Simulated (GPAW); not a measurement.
Consider Cu2S (C2/c).

```cif
data_structure
_symmetry_space_group_name_H-M 'P 1'
_symmetry_Int_Tables_number 1
_cell_length_a 3.9333
_cell_length_b 3.9333
_cell_length_c 7.1738
_cell_angle_alpha 91.147
_cell_angle_beta 91.147
_cell_angle_gamma 118.846
_cell_volume 97.14
loop_
_atom_site_label
_atom_site_type_symbol
_atom_site_fract_x
_atom_site_fract_y
_atom_site_fract_z
_atom_site_occupancy
Cu1 Cu 0.01769 0.98231 0.25000 1
Cu2 Cu 0.98231 0.01769 0.75000 1
Cu3 Cu 0.00000 0.50000 0.00000 1
Cu4 Cu 0.50000 0.00000 0.50000 1
S5 S 0.36670 0.63330 0.25000 1
S6 S 0.63330 0.36670 0.75000 1
```

Absorber: atom 5, with 2 Cu at 2.17 Å, 2 Cu at 2.25 Å and 1 Cu at 2.36 Å (5-fold, site symmetry 2). Method: GPAW, LDA, excited-electron core hole (neutral cell), 18-atom cell with 6.8 Å between holes, 4×4×4 k points, dipole transitions, Gaussian full width 0.9 eV up to 4 eV, rising linearly to 3.5 eV at 25 eV.

Predict the near-edge structure at the S K edge.

Main maxima up to 24 eV above the zero (height): 3.1 eV (1.91), 7.4 eV (0.93) and 11.9 eV (1.14). A K edge sees empty p states on the absorber. The total-energy difference is 2474.95 eV. One term is added: -16.82 eV, since the hole is spin-paired here and a spin-polarised one costs that much less in the free atom (computed apart). The photon energy is then 2458.13 eV. The functional leaves an error in such absolute values: in the free atom LDA prices this hole 9.1 eV below PBE (computed apart), and PBE is itself good to a few eV.

The S K spectrum (energy from the lowest empty level; intensity scaled to a mean of 1 over the first 20 eV; polarised curves are means over the symmetry-equivalent atoms):

```csv
E (eV),isotropic,ε ∥ x,ε ∥ y,ε ∥ z
-2.0,0.00,0.00,0.00,0.00
-1.0,0.00,0.00,0.00,0.00
0.0,0.44,0.30,0.43,0.58
1.0,1.14,0.99,1.30,1.12
2.0,1.31,1.20,1.37,1.36
3.0,1.91,1.80,2.46,1.46
4.0,1.80,2.11,1.80,1.50
5.0,0.83,1.06,0.65,0.80
6.0,0.75,0.95,0.68,0.64
7.0,0.89,1.00,0.85,0.81
8.0,0.84,0.86,0.80,0.86
9.0,0.72,0.63,0.65,0.88
10.0,0.80,0.74,0.55,1.10
11.0,1.03,1.12,0.78,1.20
12.0,1.14,1.22,0.98,1.21
13.0,1.04,1.09,1.01,1.01
14.0,0.94,1.02,1.00,0.80
15.0,0.91,0.97,1.02,0.73
16.0,0.87,0.91,0.96,0.75
17.0,0.80,0.80,0.83,0.78
18.0,0.76,0.72,0.72,0.84
19.0,0.78,0.73,0.69,0.93
20.0,0.80,0.74,0.70,0.97
21.0,0.80,0.75,0.72,0.95
22.0,0.80,0.75,0.73,0.91
23.0,0.79,0.75,0.75,0.87
24.0,0.80,0.76,0.80,0.84
25.0,0.83,0.79,0.89,0.81
26.0,0.84,0.81,0.95,0.76
27.0,0.82,0.80,0.95,0.70
28.0,0.77,0.77,0.88,0.65
29.0,0.73,0.76,0.79,0.63
30.0,0.72,0.78,0.73,0.65
31.0,0.74,0.81,0.72,0.70
```

The unit cell's mesh shows no gap over 0.35 eV. That is right for a metallic compound; for a small-gap or correlated insulator it would be the fault of the functional or of the assumed magnetic order, and the hole would be screened too well. The mesh is coarse (0.30 Å⁻¹ between points), so small maxima may be mesh ripples. The structure is a computed Materials Project entry and may be a hypothetical form.

Run times and hardware (GPAW, LDA, Cu2S, cutoff 430 eV), all on 4 MPI ranks of Intel Xeon Platinum 8488C (Sapphire Rapids), shared host:

| run | atoms | k-mesh | spectrum's k-mesh | empty bands | core hole | wall time |
| --- | --- | --- | --- | --- | --- | --- |
| SCF | 6 | 7×7×4 | – | – | – | 29 s |
| core-level spectrum | 18 | 3×3×3 | 4×4×4 | 176 | XCH | 4.8 min |

[Banner, clock and machine lines of the logs are left out without a mark of their own.]

[Logs are printed without paths, hosts, clocks, repeated set-up lines and the standing remarks that a program may print on its own settings, such as how far it seeks lower states.]

[Hosts, paths, dates, database ids (printed as entryN), source tags and the programs' standing remarks are cut or masked in the printed files.]

[Lists of maxima count a maximum above −3 eV only where it reaches 4 % of the highest in the window and stands out from its surroundings by 2 % of it (1.5 % where it reaches 55 %); shoulders and weaker maxima are passed over, and of the rest the first, up to two pre-edge ones and the few strongest are named.]
